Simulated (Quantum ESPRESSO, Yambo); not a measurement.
# Excitons of CuI (Marshite) on ever denser meshes, part 3 of 3

Aim: follow the lowest exciton of CuI (Marshite) as the mesh is refined.

Quantum ESPRESSO 7.5 and Yambo 5.3.0; PBE and many-body steps on it, plane waves. Known limits of the many-body steps: not at the basis limit; d shell near the gap, gap tends to lie low; no spin-orbit coupling in some runs; bindings not settled in the k mesh.

So far. Step 8 (Empty states on the mesh, 6×6×6 mesh, 62 bands): On this mesh the gap is 0.942 eV. Step 10 (k mesh (6×6×6)): The lowest state lies at 1.230 eV, 0.223 eV under the direct gap.

The database entry behind the starting cell differs from later determinations by our own check (about 0.15 % long (mineral sample)), so it need not match the best structure at ambient conditions.

In doubt: a PseudoDojo file used here is known to give poor structures and forces, which bears on pressures, cells, forces and phonons.

### Step 11. Empty states on the mesh, 8×8×8 mesh, 62 bands

This step: Quantum ESPRESSO 7.5; DFT, PBE with spin-orbit coupling, plane waves, norm-conserving pseudopotentials.

Contents of pw.in:

```
&control
  calculation = 'nscf'
  prefix = 'x'
  outdir = 'o'
  pseudo_dir = 'pseudo'
/
&system
  ibrav = 0
  nat = 2
  ntyp = 2
  ecutwfc = 84.0
  nbnd = 62
  force_symmorphic = .true.
  noncolin = .true.
  lspinorb = .true.
/
&electrons
  conv_thr = 1e-9
  electron_maxstep = 80
  diago_full_acc = .true.
  diago_thr_init = 5e-6
/
ATOMIC_SPECIES
  Cu 63.546 Cu.upf
  I 126.9 I.upf
CELL_PARAMETERS angstrom
  0.0000000000 3.0315000000 3.0315000000
  3.0315000000 0.0000000000 3.0315000000
  3.0315000000 3.0315000000 0.0000000000
ATOMIC_POSITIONS crystal
  Cu 0.2500000000 0.2500000000 0.2500000000
  I 0.0000000000 0.0000000000 0.0000000000
K_POINTS automatic
  8 8 8 0 0 0
```

Run with:

```
> OMP_NUM_THREADS=1 mpirun -n 8 pw.x -nk 4 -in pw.in > pw.out
```

The log of the run:

```text
[banner, memory and clock lines left out]
Program PWSCF v.7.5 starts

     Atomic positions and unit cell read from directory:
     o/x.save/

     Message from routine setup:
     using ibrav=0 with symmetry is DISCOURAGED, use correct ibrav instead

     bravais-lattice index     =            0
     lattice parameter (alat)  =       8.1016  a.u.
     unit-cell volume          =     376.0099 (a.u.)^3
     number of atoms/cell      =            2
     number of atomic types    =            2
     number of electrons       =        36.00
[...]
23.5220  23.5220  28.6034  28.6035  28.7568  28.7610

          k = 0.1768 0.1768-0.1768 (  4873 PWs)   bands (ev):

  -102.9251-102.9251 -62.1026 -62.1026 -59.5186 -59.5186 -59.5186 -59.5186
[...]
13.9901  14.0047  14.0343  14.0343  17.3361  17.3361  17.3631  17.3724
    17.5570  17.5570  20.4803  20.4803  22.9193  22.9193  22.9423  22.9523
    25.5102  25.5102  25.7162  25.7171  25.7434  25.7435

          k = 0.2652 0.2652-0.2652 (  4898 PWs)   bands (ev):

     [... further k-points ...]

     highest occupied, lowest unoccupied level (ev):     8.7030    9.6454

     XML data file, pseudopotentials, collected wavefunctions
```

Wall time 12 s (8 MPI ranks of AMD EPYC 7B13 (Zen 3), shared host); peak memory 0.68 GiB.

This step gave:

| Item | Value |
| --- | --- |
| gap | 0.9425 eV |
| k of the valence top | 0, 0, 0 |
| k of the conduction bottom | 0, 0, 0 |
| least direct gap | 0.9425 eV |
| k points computed | 29 |
| lowest point of the top converged band, above the valence top | 15.66 eV |

On this mesh the gap is 0.942 eV.

### Step 12. Conversion and set-up

This step: Yambo 5.3.0; conversion and set-up on PBE with spin-orbit coupling, plane waves, norm-conserving pseudopotentials.

Run with:

```
> (cd o/x.save; p2y > p2y.log; mv SAVE ../..); yambo > setup.log
```

The log of the run:

```text
 Yambo, version 5.3.0

 [02] CORE Variables Setup
 =========================

  [02.01] Unit cells
  ==================

  Cell kind             :  FCC
  Atoms in the cell     :  Cu  I
  number of Cu atoms    :  1
  number of I  atoms    :  1

  List of atomic masses
  Mass of Cu    :  63.54600
  Mass of I     :  126.9000

  List of atomic coordinates    : [cc]
  Cu1       :  2.864352  2.864352  2.864352  order 1
  I1       :  0.000000  0.000000  0.000000  order 2

  Alat factors          :  5.728705  5.728705  5.728705 [a.u.]
  Direct lattice volume :  376.0099 [a.u.]
[...]
Q [ 1]         [rlu]:  0.000000  0.000000  0.000000
 Q [ 2]         [rlu]:  0.21384E-17  0.21384E-17  0.12500
 Q [ 3]         [rlu]:  0.42768E-17  0.42768E-17  0.25000
[...]
Q [ 8]         [rlu]:  0.42768E-17  0.12500      0.37500
 Q [ 9]         [rlu]: -0.37885E-17  0.12500      0.50000
 Q [10]         [rlu]: -0.85536E-17  0.12500     -0.37500
     [... 17 further rows ...]
 Q [28]         [rlu]:  0.125000 -0.500000 -0.375000
 Q [29]         [rlu]:  0.250000 -0.500000 -0.250000

  [03.01] X indexes
  =================

   [03.01.01] Sigma indexes
   ========================

 [06] Game Over & Game summary
```

### Step 13. k mesh (8×8×8)

This step: Bethe-Salpeter equation on PBE with a scissors shift with spin-orbit coupling, plane waves, norm-conserving pseudopotentials.

Contents of bse7.in:

```
optics
bss
bse
em1s
dipoles
rim_cut
RandQpts= 1000000
RandGvec= 1 RL
Chimod= "HARTREE"
BSKmod= "SEX"
BSEmod= "resonant"
BSSmod= "d"
BSENGexx= 20 Ry
BSENGBlk= 4 Ry
% BSEQptR
 1 | 1 |
%
% BSEBands
 33 | 38 |
%
% BEnRange
 0 | 4 | eV
%
% BDmRange
 0.1 | 0.1 | eV
%
BEnSteps= 81
% BLongDir
 1 | 0 | 0 |
%
% BndsRnXs
 19 | 62 |
%
NGsBlkXs= 4 Ry
% LongDrXs
 1 | 1 | 1 |
%
% KfnQP_E
 0.511 | 1.0 | 1.0 |
%
WRbsWF
FFTGvecs= 38 Ry
```

Run with:

```
> OMP_NUM_THREADS=2 mpirun -n 4 yambo -F bse7.in -J bse7 -C bse7 > bse7.log
```

The log of the run:

```text
 Yambo, version 5.3.0

 [02] CORE Variables Setup
 =========================

  [... cell, symmetries and grids as in the set-up ...]

  [02.05] Energies & Occupations
  ==============================

  [X] === General ===
  [X] Electronic Temperature                        :  0.000000  0.000000 [eV K]
  [X] Bosonic    Temperature                        :  0.000000  0.000000 [eV K]
  [X] Finite Temperature mode                       : no
  [X] El. density                                   :  0.64610E+24 [cm-3]
  [X] Fermi Level                                   :  8.702965 [eV]

  [X] === Gaps and Widths ===
  [X] Conduction Band Min                           :  0.942455 [eV]
  [X] Valence Band Max                              :  0.000000 [eV]
  [X] Filled Bands                                  :   36
  [X] Empty Bands                                   :   37   62
  [X] Direct Gap                                    :  0.942455 [eV]
  [X] Direct Gap localized at k                     :  1
  [X] Indirect Gap                                  :  0.942455 [eV]
  [X] Indirect Gap between kpts                     :  1  1
  [X] Last valence band width                       :  1.545122 [eV]
  [X] 1st conduction band width                     :  3.109836 [eV]

 [03] Transferred momenta grid and indexing
 ==========================================

 [BZ sampling] Q-grid is User defined and/or read from the database

 IBZ Q-points                                      :  29
 BZ  Q-points                                      :   512

 K/Q-points units:
 rlu = crystal or reduced units; cc = cartesian coordinates; iku = interal k-units

 Q [ 1]         [rlu]:  0.000000  0.000000  0.000000
 Q [ 2]         [rlu]:  0.21384E-17  0.21384E-17  0.12500
[...]
X matrix size                                    :   65
  X band range                                     :   19   62
  X e/h energy range                               : -1.000000 -1.000000 [eV]
  X Time ordering                                  : T
  X Hxc Kernel                                     : HARTREE
  X Drude frequency                                :  0.000000  0.000000
  X poles                                          :  100.0000 [o/o]
  RL vectors in the sum                            :  1471
  [r,Vnl] included                                 : yes
  Field direction                                  :  0.577350E-5  0.577350E-5  0.577350E-5
  BZ energy Double Grid                            : no
  BZ energy DbGd points                            : 0
  BZ Q point size factor                           : -1.000000
  X Optical Averaged directions                    : none

 [08] Bethe Salpeter Equation driver
 ===================================

  [08.01] Bethe Salpeter Equation @q1
  ===================================

   [08.01.01] Transition pre-analysis @q1
   ======================================

   [08.01.02] Transition Groups build-up @q1
   =========================================

   [BSK] Transition groups (total):   58
   [BSK] Size (resonant):   4096
   [BSK]         (total):   4096
   [BSK] N. of matrices :  1

   [08.01.03] Loading Dipoles @q1
   ==============================

   [08.01.04] Independent Particles properties @q1
   ===============================================

   ==========================================================

   [BSE] Exchange components :   561
   [BSE] Correlation components :    65   385

    [08.01.05.01] Screened interaction header I/O
    =============================================

    [08.01.05.02] Main kernel loop
    ==============================

    [08.01.05.03] Wave-Function Phases
    ==================================

    [BSE] WF phases found       :  40.82854 [o/o]

   [08.01.06] BSE solver(s) @q1
   ============================

   [08.01.07] Diago Solver @q1
   ===========================

 [11] Game Over & Game summary
```

Numbers from this step:

```yaml
transitions_in_the_window: 4096
direct_gap_of_the_transition_levels: 1.453 eV
lowest_state: 1.267 eV
first_strong_exciton_over_a_fiftieth_of_the_strongest_listed: 1.269 eV
binding_of_the_lowest_state_below_the_direct_gap: 0.1862 eV
coulomb_term_of_one_mesh_cell: 0.2069 eV
```

The binding is 0.90 times the screened Coulomb term of one mesh cell (0.21 eV), so it is not shown settled.

The lowest state lies at 1.267 eV, 0.186 eV under the direct gap.

The window of bands is narrower than in the first exciton run, so this row is not like for like with it.

### Step 14. Spectrum in a wider window

Contents of bse8.in:

```
optics
bss
bse
em1s
dipoles
rim_cut
RandQpts= 1000000
RandGvec= 1 RL
Chimod= "HARTREE"
BSKmod= "SEX"
BSEmod= "resonant"
BSSmod= "h"
BSENGexx= 20 Ry
BSENGBlk= 4 Ry
% BSEQptR
 1 | 1 |
%
% BSEBands
 33 | 44 |
%
% BEnRange
 0 | 6 | eV
%
% BDmRange
 0.1 | 0.1 | eV
%
BEnSteps= 121
% BLongDir
 1 | 0 | 0 |
%
% BndsRnXs
 19 | 62 |
%
NGsBlkXs= 4 Ry
% LongDrXs
 1 | 1 | 1 |
%
% KfnQP_E
 0.511 | 1.0 | 1.0 |
%
BSHayTrs= -0.02
FFTGvecs= 38 Ry
```

Run with:

```
> OMP_NUM_THREADS=2 mpirun -n 4 yambo -F bse8.in -J bse8,bse7_W -C bse8 > bse8.log
```

The log of the run:

```text
 Yambo, version 5.3.0

 [02] CORE Variables Setup
 =========================

  [... cell, symmetries and grids as in the set-up ...]

  [02.05] Energies & Occupations
  ==============================

  [X] === General ===
  [X] Electronic Temperature                        :  0.000000  0.000000 [eV K]
  [X] Bosonic    Temperature                        :  0.000000  0.000000 [eV K]
  [X] Finite Temperature mode                       : no
  [X] El. density                                   :  0.64610E+24 [cm-3]
[...]
============================

   [08.01.07] Haydock Solver in the optics basis @q1 using the hermitian scheme
   ============================================================================

   Accuracy (requested)      : -0.020000 [o/o]

   [WARNING] [EPS_extend] Possible inaccuracy in the EPS prolungation

   [WARNING] [EPS_extend] Possible inaccuracy in the EPS prolungation

   [WARNING] [EPS_extend] Possible inaccuracy in the EPS prolungation

[...]
[WARNING] [EPS_extend] Possible inaccuracy in the EPS prolungation

   [WARNING] [EPS_extend] Possible inaccuracy in the EPS prolungation
   Iterations                :  104

 [11] Game Over & Game summary
```

Numbers from this step:

| Item | Value |
| --- | --- |
| transitions in the window | 16384 |
| direct gap of the transition levels | 1.453 eV |

The ε₂ has structure finer than the step of the table below, so its rows give means over 0.2 eV, whole bins alone (the curve runs from 0 to 6 eV). Peaks (eV: height): BSE 1.25: 2.95, 2.05: 4.36, 2.80: 7.78, 3.45: 5.68, 4.25: 9.26, 5.85: 5.34; no electron-hole interaction 1.45: 2.19, 2.30: 2.38, 3.15: 3.98, 3.95: 4.98, 4.75: 9.21, 5.30: 6.61.

Field along x; broadening 0.1 eV; transition window only. Limits: finite bands, cutoff and mesh; d shell near the gap, gap tends to lie low; exciton not shown settled in the k mesh. Table of ε₂ by photon energy; means over each step:

| photon energy (eV) | BSE | no electron-hole interaction |
| --- | --- | --- |
| 0.2 | 0.0860 | 0.0523 |
| 0.4 | 0.109 | 0.0627 |
| 0.6 | 0.148 | 0.0787 |
| 0.8 | 0.233 | 0.107 |
| 1.0 | 0.521 | 0.170 |
| 1.2 | 2.07 | 0.402 |
| 1.4 | 1.48 | 1.57 |
| 1.6 | 0.640 | 0.932 |
| 1.8 | 0.969 | 0.382 |
| 2.0 | 3.23 | 0.491 |
| 2.2 | 3.17 | 1.55 |
| 2.4 | 2.66 | 1.83 |
| 2.6 | 3.83 | 1.38 |
| 2.8 | 7.24 | 1.44 |
| 3.0 | 5.99 | 3.06 |
| 3.2 | 3.64 | 3.80 |
| 3.4 | 5.16 | 2.50 |
| 3.6 | 4.74 | 2.85 |
| 3.8 | 3.26 | 4.31 |
| 4.0 | 3.11 | 4.73 |
| 4.2 | 7.31 | 3.16 |
| 4.4 | 7.28 | 2.80 |
| 4.6 | 4.68 | 5.62 |
| 4.8 | 4.44 | 8.38 |
| 5.0 | 4.37 | 5.59 |
| 5.2 | 2.74 | 5.96 |
| 5.4 | 2.29 | 5.32 |
| 5.6 | 3.13 | 3.22 |
| 5.8 | 4.97 | 2.84 |

### Step 15. The runs together

| run | mesh | transitions | broadening (eV) | direct gap (eV) | lowest state (eV) | binding (eV) | mesh cell's term (eV) | tallest peak (eV) | height |
| --- | --- | --- | --- | --- | --- | --- | --- | --- | --- |
| excitons | 4×4×4 | 768 | 0.1 | 1.453 | 1.212 | 0.241 | 0.254 | 1.20 | 19.1 |
| k mesh (6×6×6) | 6×6×6 | 1728 | 0.1 | 1.453 | 1.230 | 0.223 | 0.247 | 2.35 | 6.59 |
| k mesh (8×8×8) | 8×8×8 | 4096 | 0.1 | 1.453 | 1.267 | 0.186 | 0.207 | 2.80 | 6.55 |
| spectrum in a wider window | 8×8×8 | 16384 | 0.1 | 1.453 | - | - | - | 4.25 | 9.26 |

### Step 16. Outcome

```yaml
excitons: lowest state 1.212 eV (not settled in the k mesh)
k_mesh_6x6x6: lowest state 1.230 eV (not settled in the k mesh)
k_mesh_8x8x8: lowest state 1.267 eV (not settled in the k mesh)
spectrum_in_a_wider_window: tallest peak 4.2 eV
```

**Reading.** On the 4×4×4 mesh the lowest exciton lies at 1.212 eV, 0.241 eV below the direct gap; one cell of the mesh carries a screened Coulomb term of 0.25 eV, so this binding is not shown settled. That state is dark or weak; the first strong one lies at 1.221 eV. Bindings below are those of the lowest state. Between the two densest meshes the binding falls by 0.92 of the fall in the mesh cell's term (the screened Coulomb energy of a charge repeated on the supercell that the mesh stands for). The binding is still 0.9 times that term, so the mesh does not resolve the exciton and no limit can be drawn. k mesh (6×6×6), against «excitons (4×4×4)»: the lowest state moves by +0.018 eV (keys changed: BSEBands, the mesh and the band window). k mesh (8×8×8), against «k mesh (6×6×6)»: the lowest state moves by +0.037 eV. Spectrum in a wider window, against «k mesh (8×8×8)»: the tallest peak goes from 2.80 eV to 4.25 eV (keys changed: BSEBands, BSSmod, BEnSteps, BEnRange, BSHayTrs and the band window). Lines within a few meV of each other can be one level split by numerical noise, or distinct levels. Screening is static and electronic alone, and only transitions inside the band window count. A d shell, filled or nearly so, lies near the gap. One-shot GW converges very slowly in bands there, not always from below, and on a semilocal start the gap tends to come out low; starts rich in exact exchange can overshoot instead.

[Paths, hosts, dates, memory and timing lines, banners, echoed tables and standing remarks are left out of the program output.]

[Logs are printed without paths, hosts, clocks, repeated set-up lines and the standing remarks that a program may print on its own settings, such as how far it seeks lower states.]

[Runs of the session that timed out or met a known fault of the program may be left out.]

[Hosts, paths, dates, database ids (printed as entryN), source tags and the programs' standing remarks are cut or masked in the printed files.]
